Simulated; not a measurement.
# TiSi2: convergence and level of theory in optics

How far do the settings move the optical read-outs of TiSi2?

Main program and level: unnamed code; DFT, PBE, plane-wave PAW, default files, scalar-relativistic, independent-particle optical response without local fields.

**1. The starting structure**

It takes space group Cmcm (No. 63, orthorhombic). Conventional cell: a = 3.530 Å, b = 13.519 Å, c = 3.565 Å, α = 90.00°, β = 90.00°, γ = 90.00°. Ti has 10 Si at 2.58 to 2.81 Å nearest. Si has 4 Si at 2.51 Å and 4 Ti at 2.66 to 2.67 Å nearest. Si has 2 Si at 2.38 Å and 6 Ti at 2.58 to 2.81 Å nearest. Farther neighbours are not listed.

**2. Spectrum**

The spectrum is a sum over vertical transitions between filled and empty bands at the fixed density, so many empty bands are needed.

input.yaml reads:

```yaml
crystal:
  lattice:
    - [1.765105025, -6.759281535, 0.0]
    - [1.765105025, 6.759281535, 0.0]
    - [0.0, 0.0, 3.56517397]
  atoms:
    - { symbol: Ti, position: [0.10311808, 0.89688192, 0.25] }
    - { symbol: Ti, position: [0.89688192, 0.10311808, 0.75] }
    - { symbol: Si, position: [0.75031482, 0.24968518, 0.25] }
    - { symbol: Si, position: [0.24968518, 0.75031482, 0.75] }
    - { symbol: Si, position: [0.44174855, 0.55825145, 0.25] }
    - { symbol: Si, position: [0.55825145, 0.44174855, 0.75] }
kpoints:
  mp_grid: { grid: [7, 7, 6] }
scf:
  occupations: { method: fermi_dirac, width: 0.05 }
hamiltonian:
  xc: pbe
  pseudopotentials: { kind: paw }
output:
  optics:
    e_range: [0, 20]
    de: 0.05
    sigma: 0.1
    drude_damping: 0.03
    nscf_kmesh: { grid: [6, 6, 6] }
    bands: { spectra_wanted_up_to: 20 }
```

Command:

```
dft run input.yaml --threads 4 --pin off --max-ram 8192MiB --backend cpu --events-out ev --progress --plain --runs-dir out
```

Numbers of over 12 decimals in the logs are rounded to 6 here.

What it wrote:

```text
[...]
Crystal: 6 atoms, lattice volume = 85.071 Å³
Basis set: ecut = 420 eV, 1669 PW (Γ)
Bands: 26, of which v1, the nominal top of the filled ones, is band 20 counted from 1 (19 counted from 0)
[...]
Space group: Cmcm (ITA 63), of the structure as read, at distance tolerance 4.4e-5 Å
k-points: 64 of 294
[...]
SCF 1 converged in 9 iterations: F = -7545.965344 eV  dr2 = 8.24e-12
[...]
SCF converged after 9 iterations
Free energy (F): -7545.965344 eV
[...]
Fermi energy:    12.982334 eV
[...]
(head of the table of spectra)
# intraband_term = drude
# n_periodic_directions = 3
# eps1_interband_at_0(xx yy zz xy xz yz) = 259.639167 97.073620 150.903457 0.000000 0.000000 0.000000
# eps1_interband_at_0_completed(xx yy zz) = 259.670221 97.106799 150.934724
# k_sum = mesh_cells
# eps2_relative_error = 0.0013
# drude_weight_relative_error = 0.0092
# eps1_interband_at_0_relative_error = 0.0124
# f_sum_interband_n_eff(xx yy zz) = 28.317678 28.634397 28.345167
# f_sum_interband_n_eff_momentum_only(xx yy zz) = 26.619297 27.152615 26.598873
# fermi_ev = 12.961403
# fermi_mp_grid = 6 6 6
# fermi_mp_shift = 0 0 0
# occupation_method = fermi_dirac
# smearing_width_ev = 5e-2
# drude_damping_ev = 3e-2
# drude_plasma_energy_squared_ev2(xx yy zz xy xz yz) = 13.259000 5.244163 13.492076 0.000000 0.000000 0.000000
# drude_plasma_energy_ev(xx yy zz) = 3.641291 2.290014 3.673156
# f_sum_intraband_n_eff(xx yy zz) = 0.818047 0.323551 0.832427
# f_sum_n_eff(xx yy zz) = 29.135725 28.957948 29.177593 of n_electrons = 40.000000
```

Wall time 2.4 min (4 threads of Arm Neoverse V1, shared host); peak memory 1.5 GiB; 9.2 min of CPU time.

This step gave:

- main peak of the optical conductivity above 1 eV, first axis: 5.165 eV
- Drude plasma energy, first axis: 3.641 eV
- bands summed: 65
- spectra valid up to: 23.57 eV
- program's estimate of the k-sum error in Im epsilon: 0.13 %
- electrons in the f-sum: 29.14

The Im ε has structure finer than the step of the table below, so its rows give means over 0.5 eV, whole bins alone (the curve runs from 0.3 to 17.1 eV). Peaks (eV: height): E ∥ x 1.30: 31.8; E ∥ y 1.45: 35.3, 5.10: 24.9; E ∥ z 1.35: 27.1, 3.85: 28.2.

The Im ε by photon energy; means over each step:

| photon energy (eV) | E ∥ x | E ∥ y | E ∥ z |
| --- | --- | --- | --- |
| 1.0 | 27.4 | 29.7 | 25.1 |
| 1.5 | 28.7 | 34.3 | 25.9 |
| 2.0 | 25.5 | 30.4 | 20.2 |
| 2.5 | 24.3 | 29.3 | 18.2 |
| 3.0 | 22.2 | 21.9 | 17.7 |
| 3.5 | 21.7 | 17.8 | 23.9 |
| 4.0 | 18.7 | 15.7 | 25.5 |
| 4.5 | 16.5 | 15.9 | 22.5 |
| 5.0 | 16.7 | 22.5 | 19.7 |
| 5.5 | 14.3 | 16.5 | 16.1 |
| 6.0 | 12.3 | 13.1 | 12.8 |
| 6.5 | 8.97 | 11.4 | 9.72 |
| 7.0 | 7.25 | 6.90 | 7.03 |
| 7.5 | 5.39 | 4.26 | 4.61 |
| 8.0 | 4.10 | 3.25 | 3.06 |
| 8.5 | 3.51 | 2.54 | 2.36 |
| 9.0 | 2.34 | 1.95 | 1.82 |
| 9.5 | 1.77 | 1.70 | 1.50 |
| 10.0 | 1.40 | 1.21 | 1.15 |
| 10.5 | 1.06 | 1.03 | 0.894 |
| 11.0 | 0.898 | 0.877 | 0.764 |
| 11.5 | 0.759 | 0.763 | 0.653 |
| 12.0 | 0.665 | 0.616 | 0.544 |
| 12.5 | 0.558 | 0.452 | 0.446 |
| 13.0 | 0.404 | 0.359 | 0.372 |
| 13.5 | 0.326 | 0.282 | 0.307 |
| 14.0 | 0.266 | 0.240 | 0.240 |
| 14.5 | 0.237 | 0.222 | 0.205 |
| 15.0 | 0.200 | 0.191 | 0.177 |
| 15.5 | 0.180 | 0.168 | 0.170 |
| 16.0 | 0.152 | 0.141 | 0.162 |
| 16.5 | 0.138 | 0.129 | 0.143 |

**3. Functional LDA**

Another local or semilocal functional on the same cell shows how much of the result is the choice of functional.

This step: DFT, LDA, plane-wave PAW, default files, scalar-relativistic, independent-particle optical response without local fields.

Changes to input.yaml since step 2:

```diff
@@ -17,3 +17,3 @@
 hamiltonian:
-  xc: pbe
+  xc: lda
   pseudopotentials: { kind: paw }
```

What it wrote:

```text
[...]
Crystal: 6 atoms, lattice volume = 85.071 Å³
Basis set: ecut = 420 eV, 1669 PW (Γ)
Bands: 26, of which v1, the nominal top of the filled ones, is band 20 counted from 1 (19 counted from 0)
[...]
k-points: 64 of 294
[...]
SCF 1 converged in 10 iterations: F = -7339.217399 eV  dr2 = 4.53e-13
[...]
SCF converged after 10 iterations
Free energy (F): -7339.217399 eV
[...]
Fermi energy:    12.709374 eV
[...]
(head of the table of spectra)
# intraband_term = drude
# n_periodic_directions = 3
[...]
# eps1_interband_at_0_completed(xx yy zz) = 262.887822 99.196523 150.457901
# k_sum = mesh_cells
# eps2_relative_error = 0.0013
# drude_weight_relative_error = 0.0087
# eps1_interband_at_0_relative_error = 0.0122
# f_sum_interband_n_eff(xx yy zz) = 28.201819 28.504085 28.239652
# f_sum_interband_n_eff_momentum_only(xx yy zz) = 26.703561 27.231681 26.694655
# fermi_ev = 12.688666
# fermi_mp_grid = 6 6 6
# fermi_mp_shift = 0 0 0
# occupation_method = fermi_dirac
# smearing_width_ev = 5e-2
# drude_damping_ev = 3e-2
[...]
# drude_plasma_energy_ev(xx yy zz) = 3.631332 2.299718 3.640390
# f_sum_intraband_n_eff(xx yy zz) = 0.813578 0.326299 0.817642
# f_sum_n_eff(xx yy zz) = 29.015397 28.830384 29.057294 of n_electrons = 40.000000
```

Run time: 2.4 min. Hardware: 4 threads; peak memory 1.5 GiB.

This step gave:

* main peak of the optical conductivity above 1 eV, first axis: 5.112 eV
* Drude plasma energy, first axis: 3.631 eV
* spectra valid up to: 23.50 eV
* electrons in the f-sum: 29.02

The runs together, line E ∥ x. Im ε, E ∥ x against photon energy; read off at these points:

| photon energy (eV) | base run | functional LDA |
| --- | --- | --- |
| 1.0 | 26.6 | 27.2 |
| 1.2 | 31.2 | 32.0 |
| 1.3 | 31.8 | 32.5 |
| 2.0 | 25.4 | 25.8 |
| 3.0 | 22.2 | 22.5 |
| 4.0 | 18.5 | 18.4 |
| 5.0 | 16.5 | 17.1 |
| 6.0 | 12.9 | 12.7 |
| 7.0 | 7.40 | 6.98 |
| 8.0 | 3.91 | 3.86 |
| 9.0 | 2.36 | 2.32 |
| 10.0 | 1.39 | 1.38 |
| 11.0 | 0.906 | 0.898 |
| 12.0 | 0.671 | 0.675 |
| 13.0 | 0.403 | 0.391 |
| 14.0 | 0.265 | 0.262 |
| 15.0 | 0.198 | 0.197 |
| 16.0 | 0.152 | 0.152 |
| 17.0 | 0.119 | - |

The conductivity's main peak above 1 eV goes from 5.16 to 5.11 eV and the Drude plasma energy along the first axis goes from 3.64 to 3.63 eV, at about the same cost.

**4. Functional r2SCAN**

r2SCAN is a meta-GGA; through the kinetic-energy density it tends to open gaps somewhat over a GGA.

This step: DFT, r2SCAN, plane-wave PAW, default files, scalar-relativistic, independent-particle optical response without local fields.

Changes to input.yaml since step 3:

```diff
@@ -17,3 +17,3 @@
 hamiltonian:
-  xc: lda
+  xc: r2scan
   pseudopotentials: { kind: paw }
```

What it wrote:

```text
[...]
Crystal: 6 atoms, lattice volume = 85.071 Å³
Basis set: ecut = 500 eV, 2175 PW (Γ), exchange–correlation on 216×216×108 points (64 copies of the dense FFT grid, shifted against one another)
Bands: 26, of which v1, the nominal top of the filled ones, is band 20 counted from 1 (19 counted from 0)
[...]
k-points: 64 of 294
[...]
SCF 1 converged in 10 iterations: F = -7568.327434 eV  dr2 = 1.93e-12
[...]
SCF converged after 10 iterations
Free energy (F): -7568.327434 eV
[...]
Fermi energy:    13.046187 eV
[...]
(head of the table of spectra)
# intraband_term = drude
# n_periodic_directions = 3
[...]
# eps1_interband_at_0_completed(xx yy zz) = 240.801569 87.697393 145.901421
# k_sum = mesh_cells
# eps2_relative_error = 0.0009
# drude_weight_relative_error = 0.0059
# eps1_interband_at_0_relative_error = 0.0076
# f_sum_interband_n_eff(xx yy zz) = 29.914528 30.261026 29.912619
# f_sum_interband_n_eff_momentum_only(xx yy zz) = 25.260687 25.771527 25.210246
# fermi_ev = 13.021021
# fermi_mp_grid = 6 6 6
# fermi_mp_shift = 0 0 0
# occupation_method = fermi_dirac
# smearing_width_ev = 5e-2
# drude_damping_ev = 3e-2
[...]
# drude_plasma_energy_ev(xx yy zz) = 3.704811 2.289958 3.813475
# f_sum_intraband_n_eff(xx yy zz) = 0.846836 0.323536 0.897241
# f_sum_n_eff(xx yy zz) = 30.761365 30.584562 30.809860 of n_electrons = 40.000000
```

The job ended after 4.4 min (4 threads; peak memory 1.9 GiB; 17 min of CPU time).

Read-outs, printed or worked out from the files:

* main peak of the optical conductivity above 1 eV, first axis: 5.564 eV
* Drude plasma energy, first axis: 3.705 eV
* spectra valid up to: 24.96 eV
* program's estimate of the k-sum error in Im epsilon: 0.09 %
* electrons in the f-sum: 30.76

The runs together, line E ∥ x. Im ε, E ∥ x against photon energy; read off at these points:

| photon energy (eV) | base run | functional r2SCAN |
| --- | --- | --- |
| 0.50 | 28.2 | 30.3 |
| 1.00 | 26.6 | 22.6 |
| 1.30 | 31.8 | 27.2 |
| 1.50 | 28.0 | 28.3 |
| 2.00 | 25.4 | 25.1 |
| 2.50 | 24.0 | 23.2 |
| 3.00 | 22.2 | 20.3 |
| 3.50 | 22.2 | 19.4 |
| 4.00 | 18.5 | 18.8 |
| 4.50 | 16.2 | 15.7 |
| 5.00 | 16.5 | 15.9 |
| 5.50 | 14.2 | 15.1 |
| 6.00 | 12.9 | 12.4 |
| 6.50 | 9.04 | 11.8 |
| 7.00 | 7.40 | 8.13 |
| 7.50 | 5.42 | 7.16 |
| 8.00 | 3.91 | 5.38 |
| 8.50 | 3.61 | 3.78 |
| 9.00 | 2.36 | 3.70 |
| 9.50 | 1.75 | 2.35 |
| 10.00 | 1.39 | 1.75 |
| 10.50 | 1.03 | 1.44 |
| 11.00 | 0.906 | 1.08 |
| 11.50 | 0.763 | 0.908 |
| 12.00 | 0.671 | 0.764 |
| 12.50 | 0.579 | 0.675 |
| 13.00 | 0.403 | 0.596 |
| 13.50 | 0.329 | 0.456 |
| 14.00 | 0.265 | 0.368 |
| 14.50 | 0.240 | 0.290 |
| 15.00 | 0.198 | 0.247 |
| 15.50 | 0.181 | 0.220 |
| 16.00 | 0.152 | 0.190 |
| 16.50 | 0.139 | 0.168 |
| 17.00 | 0.119 | 0.145 |

The conductivity's main peak above 1 eV goes from 5.16 to 5.56 eV and the Drude plasma energy along the first axis goes from 3.64 to 3.70 eV, at 1.8 times the base run's time.

**5. The ladder**

Times are for 4 threads of Arm Neoverse V1, shared host. The runs compared:

| no. | run | main peak of the optical conductivity above 1 eV, first axis (eV) | Drude plasma energy, first axis (eV) | time | memory (GiB) |
| --- | --- | --- | --- | --- | --- |
| 1 | spectrum | 5.165 | 3.641 | 2.4 min | 1.5 |
| 2 | functional LDA | 5.112 | 3.631 | 2.4 min | 1.5 |
| 3 | functional r2SCAN | 5.564 | 3.705 | 4.4 min | 1.9 |

**6. Outcome**

```yaml
main_peak_of_the_optical_conductivity_above_1_ev_first_axis: 5.16 eV
drude_plasma_energy_first_axis: 3.64 eV
```

The Drude plasma energy along the first axis moves most in “functional r2SCAN” (+2 %). It changes by under 1 % in “functional LDA”. Along x the bare Drude plasma energy is 3.6 eV; Re ε first rises through zero at 0.68 eV, far lower, because interband transitions screen the carriers. Im ε is 22 there, so the loss peak at that energy is weak. In the base run ε includes the program's bounded estimate of what the bands above those summed add. The carriers' damping of 0.03 eV is typed, not computed; at 0.8 eV the carriers give 3 % of Im ε along the first axis; the rest comes from the sum over bands, which at low energy also holds close bands and the noise of the mesh. The Fermi-Dirac width of 0.05 eV acts as an electron temperature of 580 K in the carriers' term.

[Logs are printed without paths, hosts, clocks, repeated set-up lines and the standing remarks that a program may print on its own settings, such as how far it seeks lower states.]

[Hosts, paths, dates, database ids (printed as entryN), source tags and the programs' standing remarks are cut or masked in the printed files.]
